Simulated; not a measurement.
## U and J of Co in CoTe2 (Mattagamite) from cRPA

Wanted: U, U′ and J for a model of CoTe2 (Mattagamite), with the screening inside the target bands removed.

Program: an electronic-structure code. Level of theory: PBEsol, without spin polarisation; plane waves, no spin–orbit coupling. Results are calculated unless marked as measured.

The database entry behind the starting cell is an old determination (1938), so it need not match the best structure at ambient conditions.

### 1. The structure

Symmetry: Pnnm, No. 58, orthorhombic system. The conventional cell has a = 5.301 Å, b = 6.298 Å, c = 3.882 Å, α = 90.00°, β = 90.00°, γ = 90.00°. Co has 6 Te at 2.55 to 2.60 Å nearest. Nearest to Te lie 3 Co at 2.55 to 2.60 Å and 1 Te at 2.92 Å. Farther neighbours and most contacts between anions are not listed.

### 2. Ground state and band groups

Constrained RPA removes the screening that the model will treat itself, so the target bands must be set apart from the rest. This run gives the bands on the mesh of the screening.

Contents of input.yaml:

```yaml
crystal:
  lattice:
    - [5.301, 0.0, 0.0]
    - [0.0, 6.298, 0.0]
    - [0.0, 0.0, 3.882]
  atoms:
    - { symbol: Co, position: [0.0, 0.0, 0.0] }
    - { symbol: Co, position: [0.5, 0.5, 0.5] }
    - { symbol: Te, position: [0.22, 0.36, 0.0] }
    - { symbol: Te, position: [0.28, 0.86, 0.5] }
    - { symbol: Te, position: [0.78, 0.64, 0.0] }
    - { symbol: Te, position: [0.72, 0.14, 0.5] }
kpoints:
  mp_grid: { grid: [3, 3, 4] }
hamiltonian:
  xc: pbesol
scf:
  occupations: { method: fermi_dirac, width: 0.1 }
  n_extra_bands: 24
output:
  eigenvalues: true
  hubbard:
    sites: [{ species: Co, l: d }, { species: Te, l: p }]
    band_weights: true
  write_density: true
  write_potential: true
  elf: true
  volumetric_format: npy
magnetization:
  spin_polarized: false
```

The run is started by

```
dft run input.yaml --threads 4 --pin off --max-ram 8192MiB --backend cpu --events-out ev --progress --plain --runs-dir out
```

Numbers of over 12 decimals in the logs are rounded to 6 here.

Output:

```text
scf.n_extra_bands = 24 over 49 filled bands (N_el = 98.0): the run solves 73 bands
Engine: dft, aarch64-unknown-linux-gnu
Pseudopotentials: kind: paw
Pseudopotential: Co, paw, valence charge 17, recommended cutoff 420 eV (normal), Co.paw
Pseudopotential: Te, paw, valence charge 16, recommended cutoff 420 eV (normal), Te.paw
Functional definition: PBEsol
  exchange = pbesol_x
  correlation = pbesol_c
Crystal: 6 atoms, lattice volume = 129.603 Å³
Basis set: ecut = 420 eV, 2557 PW (Γ)
Bands: 73, of which v1, the nominal top of the filled ones, is band 49 counted from 1 (48 counted from 0)
Symmetry: 8 space group operations
Space group: Pnnm (ITA 58), of the structure as read, at distance tolerance 5.1e-5 Å
k-points: 12 of 36
Non-local potential: Co, projectors of the file, l = 0: 3, l = 1: 2, l = 2: 3, l = 3: 1
Non-local potential: Te, projectors of the file, l = 0: 2, l = 1: 2, l = 2: 2, l = 3: 2
PAW form: soft (Blöchl's): semilocal exchange-correlation on the pseudo side does not see the compensation charge
PAW frozen core: Co, regenerated for the run's functional, and the local potential with it (the file was generated under x = pbe(κ = 0.804, μ = 0.219515), c = pbe(β = 0.066725))
PAW frozen core: Te, regenerated for the run's functional, and the local potential with it (the file was generated under x = pbe(κ = 0.804, μ = 0.219515), c = pbe(β = 0.066725))
PAW one-centre angular grid: Co, 590 points (default); XC on 64 Gauss nodes
PAW one-centre angular grid: Te, 590 points (default); XC on 64 Gauss nodes
Initial density: superposition of atomic densities (neutral atoms: chi_scale 0, normalization atom), corrected by the library's trained network
Initial wavefunctions: pseudopotential atomic-orbital guess
Functional: x = pbesol(κ = 0.804, μ = 0.123457), c = pbesol(β = 0.046)
SCF iter   1: F=—  HF=-37793.415096 eV  |F-HF|=—  |Δ(HF+E_count)|=         —  Δρ=1.58e-2  dr2=2.18e-1  ethr=1.77e-3  ⟨swp⟩=5.8  Hψ=3499  notcnv=0  defer=133
preconditioner: auto → Kerker (q_TF=auto, 2.604 Å⁻¹)  [metal: Δε(μ)=0.006 eV  Ē_g=11.820 eV  σ=0.100 eV  W_gap=0.02  n_scr=42 (ndim 8)  ℏωp=21.1 eV  f_vac=0.006  D(μ)=5.22/eV (n_scr^D=42)]
SCF iter   2: F=—  HF=-37793.396301 eV  |F-HF|=—  |Δ(HF+E_count)|=   1.88e-2  Δρ=6.25e-3  dr2=3.95e-2  ethr=2.22e-4  ⟨swp⟩=1.9  Hψ=1036  notcnv=0  defer=145
SCF iter   3: F=—  HF=-37793.393282 eV  |F-HF|=—  |Δ(HF+E_count)|=   3.02e-3  Δρ=1.03e-3  dr2=1.82e-3  ethr=4.03e-5  ⟨swp⟩=1.0  Hψ=724  notcnv=0  defer=145
SCF iter   4: F=—  HF=-37793.393186 eV  |F-HF|=—  |Δ(HF+E_count)|=   9.64e-5  Δρ=2.41e-4  dr2=1.09e-4  ethr=1.86e-6  ⟨swp⟩=2.0  Hψ=894  notcnv=0  defer=145
SCF iter   5: F=—  HF=-37793.393189 eV  |F-HF|=—  |Δ(HF+E_count)|=   3.12e-6  Δρ=1.57e-4  dr2=2.52e-5  ethr=1.11e-7  ⟨swp⟩=2.0  Hψ=1273  notcnv=0  defer=145
SCF iter   6: F=—  HF=-37793.393190 eV  |F-HF|=—  |Δ(HF+E_count)|=   9.77e-7  Δρ=5.83e-5  dr2=5.62e-6  ethr=2.57e-8  ⟨swp⟩=2.1  Hψ=876  notcnv=0  defer=145
SCF iter   7: F=—  HF=-37793.393190 eV  |F-HF|=—  |Δ(HF+E_count)|=   2.95e-8  Δρ=1.77e-5  dr2=5.75e-7  ethr=5.74e-9  ⟨swp⟩=1.9  Hψ=763  notcnv=0  defer=145
SCF iter   8: F=—  HF=-37793.393190 eV  |F-HF|=—  |Δ(HF+E_count)|=   2.41e-8  Δρ=9.79e-6  dr2=1.07e-7  ethr=1.02e-10  ⟨swp⟩=13.2  Hψ=4517  notcnv=0
SCF iter   9: F=-37793.393190 eV  HF=-37793.393190 eV  |F-HF|=6.84e-9  |Δ(HF+E_count)|=   3.18e-9  Δρ=3.82e-6  dr2=1.24e-8  ethr=1.02e-10  ⟨swp⟩=2.0  Hψ=1516  notcnv=0
SCF 1 converged in 9 iterations: F = -37793.393190 eV  dr2 = 1.24e-8
[...]
SCF converged after 9 iterations
Free energy (F): -37793.393190 eV
Harris-Foulkes:  -37793.393190 eV  (|F-HF|=6.84e-9)
Internal energy: -37793.231777 eV  (E = F + TS)
E sigma→0 (E₀):  -37793.312484 eV
Entropy (-TS):   -0.161412 eV (-26.902 meV/atom)
Fermi energy:    13.393335 eV
--- Per-component energies (eV) ---
  E_band       = -1458.180314
  E_kinetic    = 1636.901893
  E_local      = -11625.552604  (includes V_loc(G=0)·N_el)
  E_nonlocal   = -308.818117
  E_hartree    = 6088.207064
  E_xc         = -810.744936
  E_vxc        = -828.211762  (∫ρ·V_xc dr)
  E_paw        = -21312.062794  (= ΣΔE_a)
  E_vpaw       = -2508.906375  (= ΣTr[D̂ρ^β])
  E_aug_tail   = -0.000634  (compensation charges beyond the density's cutoff)
  E_ewald      = -11463.037749
  E_core_change = 1.876099  (= ΣΔE_core)
  E_smearing   = -0.161412  (= −TS)
  E_closure    = 0.000000  (closes the sum)
  Σ components = -37793.393190   (vs F -37793.393190, Δ=0.00e0)
--- Band table (eV; the first three rows and the last of 12) ---
  k-point 0: bands = [... 45 lower, 11.9802, 12.1927, 12.9789, 13.0887, 14.5129, 15.0468, 15.4162, 15.4947, ... 20 higher]
  k-point 1: bands = [... 45 lower, 11.8544, 12.3694, 12.5296, 13.3524, 13.5346, 13.5421, 14.6725, 14.8605, ... 20 higher]
  k-point 2: bands = [... 45 lower, 11.9583, 12.0867, 12.0867, 13.4574, 13.4574, 13.6805, 13.6805, 14.1085, ... 20 higher]
  k-point 11: bands = [... 45 lower, 12.0233, 12.1036, 12.1073, 13.1543, 13.8212, 13.8980, 13.9552, 15.0780, ... 20 higher]
--- Occupation matrices: 6 shells (Löwdin-built; ε = 2.00e-2, provisional) ---
  Co0 d_3D: site group C2h (2/m)
  Co0 d_3D -      Tr n = 4.0514  λ = 0.678 0.686 0.876 0.885 0.927  [2× xz 0.38 (Eg 1.00) Ag(0.50) | 2× yz 0.38 (T2g 1.00) Ag(0.50) | z2 0.77 (T2g 1.00) Ag(1.00)]
  Co1 d_3D: site group C2h (2/m)
  Co1 d_3D -      Tr n = 4.0514  λ = 0.678 0.686 0.876 0.885 0.927  [2× xz 0.38 (Eg 1.00) Ag(0.50) | 2× yz 0.38 (T2g 1.00) Ag(0.50) | z2 0.77 (T2g 1.00) Ag(1.00)]
  Te2 p_5P: site group Cs (m)
  Te2 p_5P -      Tr n = 2.0477  λ = 0.618 0.691 0.738  [x 0.71 A'(1.00) | y 0.71 A'(1.00) | z 1.00 A''(1.00)]
  Te3 p_5P: site group Cs (m)
  Te3 p_5P -      Tr n = 2.0477  λ = 0.618 0.691 0.738  [x 0.71 A'(1.00) | y 0.71 A'(1.00) | z 1.00 A''(1.00)]
  Te4 p_5P: site group Cs (m)
  Te4 p_5P -      Tr n = 2.0477  λ = 0.618 0.691 0.738  [x 0.71 A'(1.00) | y 0.71 A'(1.00) | z 1.00 A''(1.00)]
  Te5 p_5P: site group Cs (m)
  Te5 p_5P -      Tr n = 2.0477  λ = 0.618 0.691 0.738  [x 0.71 A'(1.00) | y 0.71 A'(1.00) | z 1.00 A''(1.00)]
  Tr n, λ and their labels are of the run-group-symmetrised matrices; stabiliser: 16 of 16 elements of G0×{1,Θ} (closed), max defect 2.2e-15 at τ = 4.2e-3
```

Wall time 2.9 s (4 threads of Arm Neoverse V1, shared host); peak memory 0.54 GiB.

Groups of bands that stay apart from their neighbours at every point of the mesh, lie near the Fermi energy and have the count of the wanted orbitals are tried as targets.

Valence density in the ab plane at fractional z = 0.000, with atoms of Co and Te within 0.2 Å of it. It is the smooth field of the valence electrons, not physical close to the nuclei.

Values in e/Å³, 17 rows by 15 columns, each cell a mean:
```
24  8  1  0  0  0  0  0  0  0  0  0  0  3 14
 3  1  0  0  0  0  0  0  0  0  0  0  0  1  2
 0  0  0  0  0  0  0  0  0  0  0  0  0  0  0
 0  0  0  0  0  0  0  0  0  0  1  1  1  1  0
 0  0  0  0  0  0  0  0  0  1  2  6  6  2  1
 0  0  0  0  0  0  0  0  0  1  5 13 13  5  1
 0  0  0  0  0  0  0  0  0  1  5 12 11  5  1
 0  0  0  0  0  0  0  0  0  0  1  4  3  1  1
 0  1  1  1  1  1  0  0  0  0  0  1  1  0  0
 0  1  5  9  6  1  0  0  0  0  0  0  0  0  0
 0  2  9 16 11  3  1  0  0  0  0  0  0  0  0
 0  1  6 11  7  2  0  0  0  0  0  0  0  0  0
 0  1  2  3  2  1  0  0  0  0  0  0  0  0  0
 0  0  1  1  0  0  0  0  0  0  0  0  0  0  0
 1  1  0  0  0  0  0  0  0  0  0  0  0  0  1
10  4  1  0  0  0  0  0  0  0  0  0  0  2  7
42 12  2  0  0  0  0  0  0  0  0  0  1  4 24
```
Columns run along a (5.3 Å), rows up along b (6.3 Å). Atoms in or near the plane, at fractional coordinates: Co at (0.00, 0.00), Te at (0.22, 0.36), Te at (0.78, 0.64).

ELF in the ab plane at fractional z = 0.000, with atoms of Co and Te within 0.2 Å of it. It is the smooth field of the valence electrons, not physical close to the nuclei.

Ten even steps from '_' (0.03) to '@' (0.96), each cell a mean:
```
@@++::......________......--##
--::........______..::--::..::
..........______..--++++++==::
--::....________::========++++
==::__________..====--....--++
==::__________::====..____..==
++--::::::....::====..____::==
**++======--::..--====::::==++
**++==--====--::::--======++**
++==..__..====--....------====
==--______--==--..______....--
++==..____--==--..________..--
++++==----====::__________..--
--==++++++==--..______......::
....--====--..______........::
**--..::::..________......::++
@@##::....__________......==@@
```
Columns run along a (5.3 Å), rows up along b (6.3 Å). Atoms in or near the plane, at fractional coordinates: Co at (0.00, 0.00), Te at (0.22, 0.36), Te at (0.78, 0.64).

### 3. Target: d shell with ligand p, bands v17 to c5 (loose bound)

With the ligand bands in the model the orbitals are more compact and transitions between ligand and shell no longer screen. The screening is solved for all empty bands at once, to a loose bound.

input.yaml, the sections that differ from step 2:

```yaml
output:
  eigenvalues: true
  crpa:
    kmesh: [3, 3, 4]
    target_bands: [v17, c5]
    projections: [{ species: Co, l: d }, { species: Te, l: p }]
    accuracy: low
# crystal, kpoints, hamiltonian, scf, magnetization: as in step 2
```

Output:

```text
[...]
Crystal: 6 atoms, lattice volume = 129.603 Å³
Basis set: ecut = 420 eV, 2557 PW (Γ)
Bands: 73, of which v1, the nominal top of the filled ones, is band 49 counted from 1 (48 counted from 0)
Symmetry: 8 space group operations
[...]
k-points: 12 of 36
[...]
SCF iter   1: F=—  HF=-37793.415087 eV  |F-HF|=—  |Δ(HF+E_count)|=         —  Δρ=1.58e-2  dr2=2.18e-1  ethr=1.77e-3  ⟨swp⟩=5.8  Hψ=3499  notcnv=0  defer=133
[...]
SCF iter   9: F=-37793.393190 eV  HF=-37793.393190 eV  |F-HF|=6.81e-9  |Δ(HF+E_count)|=   3.11e-9  Δρ=3.82e-6  dr2=1.23e-8  ethr=1.02e-10  ⟨swp⟩=2.0  Hψ=1516  notcnv=0
SCF 1 converged in 9 iterations: F = -37793.393190 eV  dr2 = 1.23e-8
[...]
NSCF: frozen V_eff on 12 k-points
[...]
cRPA screening: q 1/36
cRPA screening: q 2/36
cRPA screening: q 4/36 (q-point 3)
cRPA screening: q 5/36
cRPA screening: q 7/36 (q-point 6)
cRPA screening: q 9/36 (q-point 7)
cRPA screening: q 11/36 (q-point 8)
cRPA screening: q 13/36
cRPA screening: q 15/36 (q-point 14)
cRPA screening: q 17/36 (q-point 15)
cRPA screening: q 19/36 (q-point 16)
cRPA screening: q 21/36 (q-point 17)
[...]
cRPA screening: q 29/36 (q-point 21)
cRPA screening: q 31/36 (q-point 22)
cRPA screening: q 33/36 (q-point 23)
cRPA screening: q 35/36 (q-point 24)
SCF converged after 9 iterations
Free energy (F): -37793.393190 eV
[...]
Internal energy: -37793.231777 eV  (E = F + TS)
E sigma→0 (E₀):  -37793.312484 eV
Entropy (-TS):   -0.161412 eV (-26.902 meV/atom)
Fermi energy:    13.393335 eV
[...]
--- Band table (eV; the first three rows and the last of 12) ---
  k-point 0: bands = [... 45 lower, 11.9802, 12.1927, 12.9789, 13.0887, 14.5129, 15.0468, 15.4162, 15.4947, ... 20 higher]
  k-point 1: bands = [... 45 lower, 11.8544, 12.3694, 12.5296, 13.3524, 13.5346, 13.5421, 14.6725, 14.8605, ... 20 higher]
  k-point 2: bands = [... 45 lower, 11.9583, 12.0867, 12.0867, 13.4574, 13.4574, 13.6805, 13.6805, 14.1085, ... 20 higher]
  k-point 11: bands = [... 45 lower, 12.0233, 12.1036, 12.1073, 13.1543, 13.8212, 13.8980, 13.9552, 15.0780, ... 20 higher]
--- cRPA (band scheme, projected local orbitals): target bands 33..54 (1-based), 22 Wannier function(s), 3×3×4 mesh, 108 bands' worth read of 113 solved, ecut_chi 136.0 eV, v(q+G=0) probe_charge, pair densities all_electron ---
  χ-basis size per q: N_G = 452..472
  window electrons = 34.0000, filled by tetrahedron_uncorrected; constrained ε̄⁻¹(q = 0, 0) head = 0.270627; min gauge Gram eig = 0.6031
  Kanamori averages over each shell's own Wannier functions (sites counted from 0, functions from 1):
  Each shell's averages of U are screened by what lies outside the whole window alone: parameters of one model of all the shells.
    Site 0, 3D, 5 of 5 d orbitals (Wannier functions 1, 2, 3, 4, 5; wannier90's mr 1, 2, 3, 4, 5):
      screened: U = 6.3848 eV, U' = 5.1175 eV, J = 0.6322 eV
      screened, to within: U = 2.3e-1 eV, U' = 2.3e-1 eV, J = 1.7e-2 eV
      bare: V = 23.0654 eV, V' = 21.4969 eV, J = 0.7848 eV
[...]
screened: U = 6.3848 eV, U' = 5.1175 eV, J = 0.6322 eV
      screened, to within: U = 2.3e-1 eV, U' = 2.3e-1 eV, J = 1.7e-2 eV
      bare: V = 23.0654 eV, V' = 21.4969 eV, J = 0.7848 eV
    Site 2, 5P, 3 of 3 p orbitals (Wannier functions 11, 12, 13; wannier90's mr 1, 2, 3):
      screened: U = 3.5090 eV, U' = 2.8391 eV, J = 0.3331 eV
      screened, to within: U = 5.2e-2 eV, U' = 5.2e-2 eV, J = 8.5e-3 eV
      bare: V = 9.6019 eV, V' = 8.5043 eV, J = 0.5498 eV
    Site 3, 5P, 3 of 3 p orbitals (Wannier functions 14, 15, 16; wannier90's mr 1, 2, 3):
      screened: U = 3.5090 eV, U' = 2.8391 eV, J = 0.3331 eV
      screened, to within: U = 5.2e-2 eV, U' = 5.2e-2 eV, J = 8.5e-3 eV
      bare: V = 9.6019 eV, V' = 8.5043 eV, J = 0.5498 eV
    Site 4, 5P, 3 of 3 p orbitals (Wannier functions 17, 18, 19; wannier90's mr 1, 2, 3):
      screened: U = 3.5090 eV, U' = 2.8391 eV, J = 0.3331 eV
      screened, to within: U = 5.2e-2 eV, U' = 5.2e-2 eV, J = 8.5e-3 eV
      bare: V = 9.6019 eV, V' = 8.5043 eV, J = 0.5498 eV
    Site 5, 5P, 3 of 3 p orbitals (Wannier functions 20, 21, 22; wannier90's mr 1, 2, 3):
      screened: U = 3.5090 eV, U' = 2.8391 eV, J = 0.3331 eV
      screened, to within: U = 5.2e-2 eV, U' = 5.2e-2 eV, J = 8.5e-3 eV
      bare: V = 9.6019 eV, V' = 8.5043 eV, J = 0.5498 eV
  Hermiticity witness max|P − P†| over intra, direct and exchange elements: 1.78e-14 eV (screened), 5.55e-17 eV (bare)
  Reality witness max|Im| over intra, direct and exchange elements: 2.21e-10 eV (screened), 3.36e-11 eV (bare)
```

It took 18 min on 4 threads; peak memory 1.4 GiB; 71 min of CPU time.

On average 44 % of these bands' weight lies on the d shell and 49 % on ligand p.

crpa.toml, one line in 2:

```text
format = "dft-crpa/5"
gauge = "projected_orbitals"
channels = "unpolarised"
n_wann = 22
coulomb_singularity = "probe_charge" # how the value at q + G = 0 is made
n_bands_solved = 113 # n_bands and the guard bands above it
ecut_chi_ev = 136.0 # of the sum over states
n_g_chi_max = 472 # of the sum over states
window_electrons = 33.99999999999998
head_ev = 0.6505195118204992 # what the value at q + G = 0 adds to the screened u_ev, u_prime_ev and u_bar_ev
accuracy = "low"
relative_bound_asked = 0.05 # of a bounded pair's interaction with itself less a negative term about q + G = 0
atom_cut_share = 0.017188803806885502 # the most of relative_bound that the cut of the atoms' weakest response takes off q + G = 0
solved_q = [0, 1, 2, 4, 5, 6, 7, 12, 13, 14, 15, 16, 17, 18, 19, 20, 21, 22, 23] # counted from 0 in that order: the transfers that were solved themselves
omitted_band_gap_ev = 24.040717913964983 # the levels above the bands read over the highest of their spin channel that holds electrons, at the least
dielectric_floor = 0.969047463328061 # under the dielectric matrices' eigenvalues off q + G = 0
[[shells]]
l = "d"
wannier_functions = [1, 2, 3, 4, 5] # counted from 1, as the tensor files' indices are

u_ev = 6.384801458840805
j_ev = 0.6321572899172548
[shells.screened_half_width]
u_prime_ev = 0.22089949863328587

v_ev = 23.0654396814438
j_ev = 0.7847980366059335
[[shells]]
l = "d"
wannier_functions = [6, 7, 8, 9, 10] # counted from 1, as the tensor files' indices are

u_ev = 6.3848014589273285
j_ev = 0.6321572899243073
[shells.screened_half_width]
u_prime_ev = 0.22089949895404723

v_ev = 23.06543968156783
j_ev = 0.7847980366131656
[[shells]]
l = "p"
wannier_functions = [11, 12, 13] # counted from 1, as the tensor files' indices are

u_ev = 3.508953246440933
j_ev = 0.3330736211776059
[shells.screened_half_width]
u_prime_ev = 0.051274089776504474

v_ev = 9.601859126356711
j_ev = 0.5498332284694181
[[shells]]
l = "p"
wannier_functions = [14, 15, 16] # counted from 1, as the tensor files' indices are

u_ev = 3.5089532464449635
j_ev = 0.3330736211849494
[shells.screened_half_width]
u_prime_ev = 0.05127408974604541

v_ev = 9.601859126385747
j_ev = 0.5498332284714796
[[shells]]
l = "p"
wannier_functions = [17, 18, 19] # counted from 1, as the tensor files' indices are

u_ev = 3.5089532464407447
j_ev = 0.3330736211777588
[shells.screened_half_width]
u_prime_ev = 0.051274089775938454

v_ev = 9.601859126356707
j_ev = 0.5498332284694181
[[shells]]
l = "p"
wannier_functions = [20, 21, 22] # counted from 1, as the tensor files' indices are

u_ev = 3.50895324644492
j_ev = 0.33307362118520756
[shells.screened_half_width]
u_prime_ev = 0.0512740897455512

v_ev = 9.601859126385746
j_ev = 0.5498332284714795
```

| shell | U (eV) | U′ (eV) | J (eV) | bare U (eV) | bare J (eV) |
| --- | --- | --- | --- | --- | --- |
| Co1 d | 6.38 | 5.12 | 0.63 | 23.07 | 0.78 |
| Co2 d | 6.38 | 5.12 | 0.63 | 23.07 | 0.78 |
| Te3 p | 3.51 | 2.84 | 0.33 | 9.60 | 0.55 |
| Te4 p | 3.51 | 2.84 | 0.33 | 9.60 | 0.55 |
| Te5 p | 3.51 | 2.84 | 0.33 | 9.60 | 0.55 |
| Te6 p | 3.51 | 2.84 | 0.33 | 9.60 | 0.55 |

(Continued in part 2 of 2.)

[Logs and program files are shortened in this print: banners, set-up blocks, solver, clock and traceback lines can be left out without a mark of their own.]

[Logs are printed without paths, hosts, clocks, repeated set-up lines and the standing remarks that a program may print on its own settings, such as how far it seeks lower states.]

[Hosts, paths, dates, database ids (printed as entryN), source tags and the programs' standing remarks are cut or masked in the printed files.]

[Where a cell is said to come from a database of computed structures, the database is the Materials Project.]
